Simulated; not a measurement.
# Preparing BaF2 (Fm-3m) as a host crystal

Before any defect goes in: BaF2 (Fm-3m) at rest, and how it screens a charge.

Main program and level: unnamed code; plane-wave PAW DFT, PBE; relaxation of the host's cell and atoms, in the first sound run; inputs show where later runs differ.

## Step 1: The starting structure

The structure is cubic, space group Fm-3m (No. 225). The conventional cell has a = 6.226 Å, b = 6.226 Å, c = 6.226 Å, α = 90.00°, β = 90.00°, γ = 90.00°. Ba has 8 F at 2.70 Å nearest. Nearest to F lie 4 Ba at 2.70 Å. Farther neighbours and most contacts between anions are not listed.

## Step 2: Host cell relaxation

Lattice and positions are set free, within the symmetry that the program keeps.

The input, cell/input.yaml:

```yaml
crystal:
  lattice:
    - [0.0, 3.1128654, 3.1128654]
    - [3.1128654, 0.0, 3.1128654]
    - [3.1128654, 3.1128654, 0.0]
  atoms:
    - { symbol: Ba, position: [0.0, 0.0, 0.0] }
    - { symbol: F, position: [0.25, 0.25, 0.25] }
    - { symbol: F, position: [0.75, 0.75, 0.75] }
basis:
  ecutwfc: 420
  xc_grid: 2
hamiltonian:
  xc: pbe
kpoints:
  mp_grid: { grid: [8, 8, 8] }
scf:
  occupations: { method: fixed }
  max_iter: 100
relax:
  f_tol: 0.005
  max_steps: 60
  cell: {}
output:
  forces: true
  stress: true
checkpoint:
  write: "../cell.run"
  compress: false
  write_wavefunctions: false
  write_every: 100000
```

The run is started by

```sh
dft run input.yaml --threads 32 --pin off --max-ram 84787MiB --backend cpu --events-out ev --progress --plain --runs-dir out
```

Numbers of over 12 decimals in the logs are rounded to 6 here.

The program printed:

```text
[... repeated set-up lines and file paths are left out, and long positions are rounded to six places ...]
Engine: dft, aarch64-unknown-linux-gnu
Pseudopotentials: kind: paw
Pseudopotential: Ba, paw, valence charge 10, recommended cutoff 420 eV (normal), Ba.paw
Pseudopotential: F, paw, valence charge 7, recommended cutoff 420 eV (normal), F.paw
Functional definition: PBE
  parameter kappa = 0.804
  parameter beta = 0.066725
  exchange = pbe_x(kappa = kappa, mu = beta*pi^2/3)
  correlation = pbe_c(beta = beta)
Crystal: 3 atoms, lattice volume = 60.327 Å³
Basis set: ecut = 420 eV, 1243 PW (Γ), exchange–correlation on 60×60×60 points (8 copies of the dense FFT grid, shifted against one another)
Bands: 16, of which v1, the nominal top of the filled ones, is band 12 counted from 1 (11 counted from 0)
Symmetry: 48 space group operations
Space group: Fm-3m (ITA 225), of the structure as read, at distance tolerance 3.9e-5 Å
k-points: 29 of 512
Non-local potential: Ba, projectors of the file, l = 0: 3, l = 1: 2, l = 2: 2, l = 3: 2
Non-local potential: F, projectors of the file, l = 0: 2, l = 1: 2, l = 2: 1
PAW form: soft (Blöchl's): semilocal exchange-correlation on the pseudo side does not see the compensation charge
PAW one-centre angular grid: Ba, 194 points (default); XC on 64 Gauss nodes
PAW one-centre angular grid: F, 110 points (default); XC on 64 Gauss nodes
Initial density: superposition of atomic densities (neutral atoms: chi_scale 0, normalization atom), corrected by the library's trained network
Initial wavefunctions: pseudopotential atomic-orbital guess
Functional: x = pbe(κ = 0.804, μ = 0.219515), c = pbe(β = 0.066725)
SCF iter   1: F=—  HF=-7572.407876 eV  |Δ(HF+E_count)|=         —  Δρ=7.34e-4  dr2=2.97e-4  Hψ=2424
preconditioner: auto → none  [insulator: Δε(μ)=6.768 eV  Ē_g=16.683 eV  n_scr=14 (ndim 8)  ℏωp=23.4 eV  f_vac=0.138  ε∞_Penn≈3.0]
SCF iter   2: F=—  HF=-7572.408390 eV  |Δ(HF+E_count)|=   5.13e-4  Δρ=1.12e-3  dr2=5.10e-4  Hψ=1116
SCF iter   3: F=—  HF=-7572.408311 eV  |Δ(HF+E_count)|=   7.90e-5  Δρ=3.00e-4  dr2=3.94e-5  Hψ=679
SCF iter   4: F=—  HF=-7572.408486 eV  |Δ(HF+E_count)|=   1.76e-4  Δρ=1.80e-4  dr2=1.72e-5  Hψ=853
SCF iter   5: F=—  HF=-7572.408483 eV  |Δ(HF+E_count)|=   3.16e-6  Δρ=7.99e-5  dr2=3.21e-6  Hψ=618
SCF iter   6: F=—  HF=-7572.408483 eV  |Δ(HF+E_count)|=   6.48e-7  Δρ=3.31e-5  dr2=5.85e-7  Hψ=586
SCF iter   7: F=-7572.408482 eV  HF=-7572.408482 eV  |Δ(HF+E_count)|=   1.50e-7  Δρ=8.59e-6  dr2=3.96e-8  Hψ=1899
SCF 1 converged in 7 iterations: F = -7572.408482 eV  dr2 = 3.96e-8
  greatest PAW one-centre occupation: 0.955 electrons in one spin orbital (limit 2), on the Ba atom at site 0 (counted from 0), in its partial waves of l = 0
relax step   1: F+E_penalty+E_count = -7572.40848239 eV  Δ(F+E_penalty+E_count) = +0.000e0 eV  max|allowed force component| = 5.397e-18 eV/Å  Δτ_max = 0.0000 Å  P = +0.550 GPa  Ω = 60.327 Å³  (7 SCF iters, dr2 threshold 1.00e-7 eV, accepted)
[... the SCF cycles and remarks between the steps are left out from here to the last step ...]
relax step   2: F+E_penalty+E_count = -7572.40502625 eV  Δ(F+E_penalty+E_count) = +3.456e-3 eV  max|allowed force component| = 4.009e-17 eV/Å  Δτ_max = 0.0000 Å  P = -0.660 GPa  Ω = 61.560 Å³  energy of the carried Pulay correction = -2.967e-3 eV  (5 SCF iters, dr2 threshold 3.00e-7 eV, rejected (line search))
relax step   3: F+E_penalty+E_count = -7572.40807453 eV  Δ(F+E_penalty+E_count) = +4.079e-4 eV  max|allowed force component| = 3.238e-17 eV/Å  Δτ_max = 0.0000 Å  P = -0.007 GPa  Ω = 60.881 Å³  energy of the carried Pulay correction = -1.341e-3 eV  (7 SCF iters, accepted)
Initial wavefunctions: pseudopotential atomic-orbital guess (no wavefunctions were taken with the density)
iter 1 solved again at ethr=9.38e-7 eV; its pass at ethr=3.10e-3 eV (dr2=2.25e-4 eV) is discarded
SCF iter   1: F=—  HF=-7572.409337 eV  |Δ(HF+E_count)|=         —  Δρ=7.81e-5  dr2=5.45e-7  Hψ=3512
eigensolver tolerance schedule: the retry pair's looser diagonalisation over-reported the residual by 412.13 of it (diagonalisation noise at 0.14 of the residual, at the tolerance the schedule requests for it); [...]
SCF iter   2: F=—  HF=-7572.409432 eV  |Δ(HF+E_count)|=   9.56e-5  Δρ=3.37e-5  dr2=2.14e-7  Hψ=812
SCF iter   3: F=—  HF=-7572.409433 eV  |Δ(HF+E_count)|=   1.22e-7  Δρ=1.95e-5  dr2=4.95e-8  Hψ=638
SCF iter   4: F=—  HF=-7572.409433 eV  |Δ(HF+E_count)|=   3.19e-8  Δρ=1.91e-6  dr2=6.77e-10  Hψ=783
SCF iter   5: F=-7572.409433 eV  HF=-7572.409433 eV  |Δ(HF+E_count)|=  3.70e-10  Δρ=3.35e-7  dr2=2.02e-11  Hψ=2368
SCF 4 converged in 5 iterations: F = -7572.409433 eV  dr2 = 2.02e-11
relax step   4: F+E_penalty+E_count = -7572.40943260 eV  Δ(F+E_penalty+E_count) = -1.358e-3 eV  max|allowed force component| = 3.007e-17 eV/Å  Δτ_max = 0.0000 Å  P = +0.044 GPa  Ω = 60.881 Å³  stress off target by 4.41e-2 GPa  SCF on the basis re-selected at this cell (its energy is not comparable with the rows above)  (5 SCF iters)
basis re-selected at this cell: Δ(F+E_penalty+E_count) = -1.358e-3 eV, ΔP = +0.051 GPa vs the last step (what re-selecting the basis moved, of the pressure what is left beyond the Pulay correction that the steps carried, after the strain that the cell walked [...]
SCF converged after 5 iterations
Free energy (F): -7572.409433 eV
Harris-Foulkes:  -7572.409433 eV  (|F-HF|=3.91e-11)
Internal energy: -7572.409433 eV  (E = F + TS)
E sigma→0 (E₀):  -7572.409433 eV
Fermi energy:    2.933255 eV
--- Per-component energies (eV) ---
  E_band       = -106.505592
  E_kinetic    = 583.106093
  E_local      = -1565.140748  (includes V_loc(G=0)·N_el)
  E_nonlocal   = 203.427899
  E_hartree    = 591.268636
  E_xc         = -329.913944
  E_vxc        = -342.942618  (∫ρ·V_xc dr)
  E_paw        = -5626.506992  (= ΣΔE_a)
  E_vpaw       = -167.497516  (= ΣTr[D̂ρ^β])
  E_aug_tail   = 0.004122  (compensation charges beyond the density's cutoff)
  E_ewald      = -1428.654498
  E_smearing   = -0.000000  (= −TS)
  E_closure    = 0.000000  (closes the sum)
  Σ components = -7572.409433   (vs F -7572.409433, Δ=0.00e0)
--- Forces (eV/Å), atoms counted from 1 ---
  atom   1  Ba    -0.00000000     0.00000000     0.00000000
  atom   2  F     -0.00000000    -0.00000000    -0.00000000
  atom   3  F      0.00000000     0.00000000    -0.00000000
  max |Σ_I F_I| component: 4.63e-18 eV/Å
--- Stress (GPa, compression-positive) ---
        0.044119      -0.000000      -0.000000
       -0.000000       0.044119      -0.000000
       -0.000000      -0.000000       0.044119
  P = ⅓ Tr σ = 0.0441 GPa (0.441 kbar)
--- Relaxed structure (3 steps of the walk, 2 accepted, 1 SCFs on fresh bases) ---
  F+E_penalty+E_count = -7572.40943260 eV   max|allowed force component| = 3.007e-17 eV/Å   (the final SCF, on the basis selected at the relaxed cell)
  cell:  # Å, volume = 60.8812 Å³
    - [0, 3.122371, 3.122371]
    - [3.122371, 0, 3.122371]
    - [3.122371, 3.122371, 0]
  atoms:
    - { symbol: Ba, position: [0, 0, 0] }
    - { symbol: F, position: [0.25, 0.25, 0.25] }
    - { symbol: F, position: [0.75, 0.75, 0.75] }
```

It took 0.8 s on 32 threads of Arm Neoverse V2, shared host; peak memory 0.21 GiB.

The steps of the relaxation:

```csv
step,energy less that of the first step (eV),largest force component (eV/Å),pressure (GPa),volume (Å³)
1,0.0000,0.0000,0.55,60.33
2,0.0035,0.0000,-0.66,61.56
3,0.0004,0.0000,-0.01,60.88
4*,-0.0010,0.0000,0.04,60.88
```

Relaxation steps marked * repeat the geometry before them on a plane-wave basis chosen anew for their cell, so energy and pressure can jump there. Relaxation step 2 was tried and not accepted.

The run keeps the 48 symmetry operations that it works with, so distortions that break them were not tested.

```csv
"conventional cell, symmetrised",before,after,change
a (Å),6.226,6.245,+0.3 %
b (Å),6.226,6.245,+0.3 %
c (Å),6.226,6.245,+0.3 %
volume (Å³/atom),20.11,20.29,+0.9 %
```

The relaxed structure:

```xyz
3
Lattice="0.0000 3.1224 3.1224 3.1224 0.0000 3.1224 3.1224 3.1224 0.0000" Properties=species:S:1:pos:R:3 pbc="T T T"
Ba    0.0000    0.0000    0.0000
F     1.5612    1.5612    1.5612
F     4.6836    4.6836    4.6836
```

Numbers from this step:

```yaml
pressure: 0.04412 GPa
```

The relaxation ends with a pressure of 0.04 GPa.

## Step 3: Dielectric tensors of the host

The response to a uniform electric field gives the electronic dielectric tensor.

This step: plane-wave PAW DFPT, PBEsol; dielectric tensors, Born charges and zone-centre modes of the host.

The input, eps/input.yaml:

```yaml
crystal:
  lattice:
    - [0.0, 3.1223707958, 3.1223707958]
    - [3.1223707958, 0.0, 3.1223707958]
    - [3.1223707958, 3.1223707958, 0.0]
  atoms:
    - { symbol: Ba, position: [0.0, 0.0, 0.0] }
    - { symbol: F, position: [0.25, 0.25, 0.25] }
    - { symbol: F, position: [0.75, 0.75, 0.75] }
basis:
  ecutwfc: 420
hamiltonian:
  xc: pbesol
kpoints:
  mp_grid: { grid: [7, 7, 7] }
scf:
  occupations: { method: fixed }
  max_iter: 100
phonons:
  method: dfpt
  dielectric: true
  rigid_motions: translations
```

The program printed:

```text
[...]
Crystal: 3 atoms, lattice volume = 60.881 Å³
Basis set: ecut = 420 eV, 1243 PW (Γ), exchange–correlation on 60×60×60 points (8 copies of the dense FFT grid, shifted against one another)
Bands: 16, of which v1, the nominal top of the filled ones, is band 12 counted from 1 (11 counted from 0)
Symmetry: 48 space group operations
k-points: 64 of 343 (irreducible under 4 space group operations, time reversal used)
[...]
SCF iter   1: F=—  HF=-7469.605694 eV  |Δ(HF+E_count)|=         —  Δρ=1.16e-2  dr2=5.27e-2  Hψ=5392
[...]
SCF iter   7: F=-7469.590740 eV  HF=-7469.590740 eV  |Δ(HF+E_count)|=  3.01e-10  Δρ=4.53e-7  dr2=6.12e-11  Hψ=8881
SCF 1 converged in 7 iterations: F = -7469.590740 eV  dr2 = 6.12e-11
[...]
NSCF: frozen V_eff on 6 k-points
DFPT response loops at Γ: preconditioner auto → none (the input reference at scf.mixing.eps_inf says where Resta's filter doesn't serve); β = 0.50; Broyden in place of MSR1
SCF converged after 7 iterations
Free energy (F): -7469.590740 eV
[...]
Internal energy: -7469.590740 eV  (E = F + TS)
E sigma→0 (E₀):  -7469.590740 eV
Fermi energy:    2.794574 eV
[...]
--- Band table (eV; the first three rows and the last of 64) ---
[...]
[... further k-points left out ...]
--- Phonons (Γ-DFPT): 2 representative perturbations + reference, on 64 of 343 k-points (Σ response iterations 7) ---
  k mesh reduced under 4 symmetry operations, with k and −k counted as one. Each operation leaves every solved perturbation unchanged. A smaller set is not considered because the run solves the response to a homogeneous field
  ASR residual: 3.192e-4 → 0.000e0 eV/Å²; symmetrization residual: 3.506e-7 eV/Å²
  ASR residual per site (eV/Å²): 9.70e-5 3.19e-4 3.19e-4
  Γ frequencies (cm⁻¹): 0.00 0.00 0.00 153.56 153.56 153.56 220.41 220.41 220.41
  ε∞ (high-frequency dielectric tensor):
        2.366568     0.000000    -0.000000
        0.000000     2.366568     0.000000
        0.000000    -0.000000     2.366568
  ε⁰ (static dielectric tensor: ions relaxed, cell fixed):
       10.090955    -0.000000     0.000000
       -0.000000    10.090955     0.000000
        0.000000     0.000000    10.090955
  ε⁰ − ε∞ (ionic part):
        7.724387    -0.000000     0.000000
       -0.000000     7.724387     0.000000
        0.000000     0.000000     7.724387
  softest optical mode at Γ: 153.56 cm⁻¹; the repairs (sum rule, projections) moved no ω² at Γ by more than (2.15 cm⁻¹)²
  Born effective charges Z* (e; rows j = field, columns β = displacement):
    site 0:
         2.58988    0.00000    0.00000
         0.00000    2.58988    0.00000
         0.00000   -0.00000    2.58988
    site 1:
        -1.29494   -0.00000    0.00000
        -0.00000   -1.29494   -0.00000
         0.00000    0.00000   -1.29494
    site 2:
        -1.29494    0.00000   -0.00000
        -0.00000   -1.29494   -0.00000
         0.00000    0.00000   -1.29494
  Z* charge neutrality: 1.410e-5 e pre-enforcement
  k-mesh period / interband length: 30.9 Å / 0.94 Å = 33.01 at k = (0.0000, 0.0000, 0.0000), direct gap 6.698 eV — 14 or more, which is no proof of convergence
  optical modes at Γ without the LO–TO term, one row a degenerate level:
      ω (cm⁻¹)  modes    IR ((D/Å)²/amu)
        153.56      3            15.5984
        220.41      3             0.0000
  optical modes at Γ + LO–TO along q̂ = [1.0000, 0.0000, 0.0000]:
      ω (cm⁻¹)  modes    IR ((D/Å)²/amu)
        153.56      2            10.3989
        220.41      3             0.0000
        317.10      1             5.1995
  optical modes at Γ + LO–TO along q̂ = [0.0000, 1.0000, 0.0000]:
      ω (cm⁻¹)  modes    IR ((D/Å)²/amu)
        153.56      2            10.3989
        220.41      3             0.0000
        317.10      1             5.1995
  optical modes at Γ + LO–TO along q̂ = [0.0000, 0.0000, 1.0000]:
      ω (cm⁻¹)  modes    IR ((D/Å)²/amu)
        153.56      2            10.3989
        220.41      3             0.0000
        317.10      1             5.1995
```

The job ended after 2.1 s (32 threads; peak memory 0.3 GiB).

Electronic dielectric tensor:

```
2.37 0.00 0.00
0.00 2.37 0.00
0.00 0.00 2.37
```

Static dielectric tensor:

```
10.09  0.00  0.00
 0.00 10.09  0.00
 0.00  0.00 10.09
```

The electronic dielectric tensor is isotropic, 2.37. The static dielectric tensor is isotropic, 10.09.

## Step 4: Defect free supercell on its symmetric sites

This cell, the one that will hold the defects, is built from the relaxed host. Symmetry fixes every atom, so this run gives the energy of the symmetric cell at the supercell's k-points, the reference for the test of stability.

This step: plane-wave PAW DFT, PBE; single point of the defect-free supercell.

System of this step: BaF2 (Fm-3m). The cell holds 135 atoms: 45 Ba and 90 F. Its edges and angles: a = 13.247 Å, b = 13.247 Å, c = 22.078 Å, α = 60.0°, β = 60.0°, γ = 60.0°.

The input, pristine.point/input.yaml:

```yaml
crystal:
  lattice:
    - [0.0, 9.3671123875, 9.3671123875]
    - [9.3671123875, 0.0, 9.3671123875]
    - [15.6118539791, 15.6118539791, 0.0]
  atoms:
    - { symbol: Ba, position: [0.0, 0.0, 0.0] }
    - { symbol: F, position: [0.0833333333, 0.0833333333, 0.05] }
    - { symbol: F, position: [0.25, 0.25, 0.15] }
    - { symbol: Ba, position: [0.0, 0.0, 0.2] }
    - { symbol: F, position: [0.0833333333, 0.0833333333, 0.25] }
    - { symbol: F, position: [0.25, 0.25, 0.35] }
    - { symbol: Ba, position: [0.0, 0.0, 0.4] }
    - { symbol: F, position: [0.0833333333, 0.0833333333, 0.45] }
    - { symbol: F, position: [0.25, 0.25, 0.55] }
    - { symbol: Ba, position: [0.0, 0.0, 0.6] }
    - { symbol: F, position: [0.0833333333, 0.0833333333, 0.65] }
    - { symbol: F, position: [0.25, 0.25, 0.75] }
    - { symbol: Ba, position: [0.0, 0.0, 0.8] }
    - { symbol: F, position: [0.0833333333, 0.0833333333, 0.85] }
    - { symbol: F, position: [0.25, 0.25, 0.95] }
    - { symbol: Ba, position: [0.0, 0.3333333333, 0.0] }
    - { symbol: F, position: [0.0833333333, 0.4166666667, 0.05] }
    - { symbol: F, position: [0.25, 0.5833333333, 0.15] }
    - { symbol: Ba, position: [0.0, 0.3333333333, 0.2] }
    - { symbol: F, position: [0.0833333333, 0.4166666667, 0.25] }
    - { symbol: F, position: [0.25, 0.5833333333, 0.35] }
    - { symbol: Ba, position: [0.0, 0.3333333333, 0.4] }
    - { symbol: F, position: [0.0833333333, 0.4166666667, 0.45] }
    - { symbol: F, position: [0.25, 0.5833333333, 0.55] }
    - { symbol: Ba, position: [0.0, 0.3333333333, 0.6] }
    - { symbol: F, position: [0.0833333333, 0.4166666667, 0.65] }
    - { symbol: F, position: [0.25, 0.5833333333, 0.75] }
    - { symbol: Ba, position: [0.0, 0.3333333333, 0.8] }
    - { symbol: F, position: [0.0833333333, 0.4166666667, 0.85] }
    - { symbol: F, position: [0.25, 0.5833333333, 0.95] }
[... 99 atom lines left out ...]
    - { symbol: Ba, position: [0.6666666667, 0.6666666667, 0.6] }
    - { symbol: F, position: [0.75, 0.75, 0.65] }
    - { symbol: F, position: [0.9166666667, 0.9166666667, 0.75] }
    - { symbol: Ba, position: [0.6666666667, 0.6666666667, 0.8] }
    - { symbol: F, position: [0.75, 0.75, 0.85] }
    - { symbol: F, position: [0.9166666667, 0.9166666667, 0.95] }
basis:
  ecutwfc: 420
  xc_grid: 2
hamiltonian:
  xc: pbe
kpoints:
  mp_grid: { grid: [1, 1, 1] }
scf:
  occupations: { method: fermi_dirac, width: 0.01 }
  max_iter: 80
output:
  forces: true
checkpoint:
  write: "../pristine.point.run"
  compress: false
  write_wavefunctions: false
  write_every: 100000
```

The run is started by

```sh
dft run input.yaml --threads 32 --pin off --max-ram 84787MiB --backend cuda --events-out ev --progress --plain --runs-dir out --max-vram 78GiB
```

The program printed:

```text
[...]
device memory: the entry about to start is reckoned to put 6.9 GiB on a device that reports 148.0 GiB free (of which the cap on the GPU budget leaves the run 78.0 GiB)
GPU FFT provider: cuFFT
GPU libraries: cuBLAS 13.8.1, cuFFT 12.4.0, cuSOLVER 12.3.2
GPU matrix products: emulated (plane waves: as basis.precision tells), large ones in fixed point in workspaces of 1.00 GiB
Crystal: 135 atoms, lattice volume = 2739.655 Å³
Basis set: ecut = 420 eV, 53521 PW (Γ), exchange–correlation on 180×180×300 points (8 copies of the dense FFT grid, shifted against one another)
Bands: 675, of which v1, the nominal top of the filled ones, is band 540 counted from 1 (539 counted from 0)
Symmetry: 180 space group operations
[...]
k-points: 1
[...]
GPU buffer pool allocated for 1215000 grid points (all kernels)
GPU transforms: local potential and band sums: pruned to the plane-wave sphere, on 90×90×150
[...]
SCF iter   1: F=—  HF=-340758.369523 eV  |Δ(HF+E_count)|=         —  Δρ=5.34e-4  dr2=6.85e-3  Hψ=2650
[...]
SCF iter   3: F=—  HF=-340758.405508 eV  |Δ(HF+E_count)|=   5.56e-3  Δρ=1.75e-4  dr2=1.13e-3  Hψ=828
automatic band count: iteration 3 solves 626 bands in place of 675: the levels show a gap, and the empty bands left out lie too high to hold charge; the band table lists the bands solved (type scf.n_extra_bands for more)
SCF iter   4: F=—  HF=-340758.406824 eV  |Δ(HF+E_count)|=   1.32e-3  Δρ=1.08e-4  dr2=3.40e-4  Hψ=963
[...]
SCF iter   7: F=-340758.413684 eV  HF=-340758.413684 eV  |Δ(HF+E_count)|=   3.59e-7  Δρ=1.55e-6  dr2=7.74e-8  Hψ=2462
SCF 1 converged in 7 iterations: F = -340758.413684 eV  dr2 = 7.74e-8
[...]
SCF converged after 7 iterations
Free energy (F): -340758.413684 eV
[...]
Internal energy: -340758.413684 eV  (E = F + TS)
E sigma→0 (E₀):  -340758.413684 eV
Fermi energy:    6.294598 eV
[...]
--- Forces (eV/Å), atoms counted from 1 ---
  atom   1  Ba    -0.00000000    -0.00000000     0.00000000
  atom   2  F     -0.00029381    -0.00029381     0.00029093
  atom   3  F      0.00029381     0.00029381    -0.00029093
  atom   4  Ba    -0.00000000    -0.00000000     0.00000000
  atom   5  F     -0.00029381    -0.00029381     0.00029093
  atom   6  F      0.00029381     0.00029381    -0.00029093
  [... 129 more lines of this table ...]
  max |Σ_I F_I| component: 1.27e-17 eV/Å
```

The job ended after 2.4 s (1 × NVIDIA GB200 with 32 threads; peak memory 1.4 GiB; 6.1 s of CPU time).

[end of part 1 of 2]

[Logs are printed without paths, hosts, clocks, repeated set-up lines and the standing remarks that a program may print on its own settings, such as how far it seeks lower states.]

[Hosts, paths, dates, database ids (printed as entryN), source tags and the programs' standing remarks are cut or masked in the printed files.]

[Runs of the host that timed out are not shown.]

[For some hosts the program warned that the k-mesh of the response run may be too coarse for force constants and the static dielectric constant; such warnings are not always shown.]
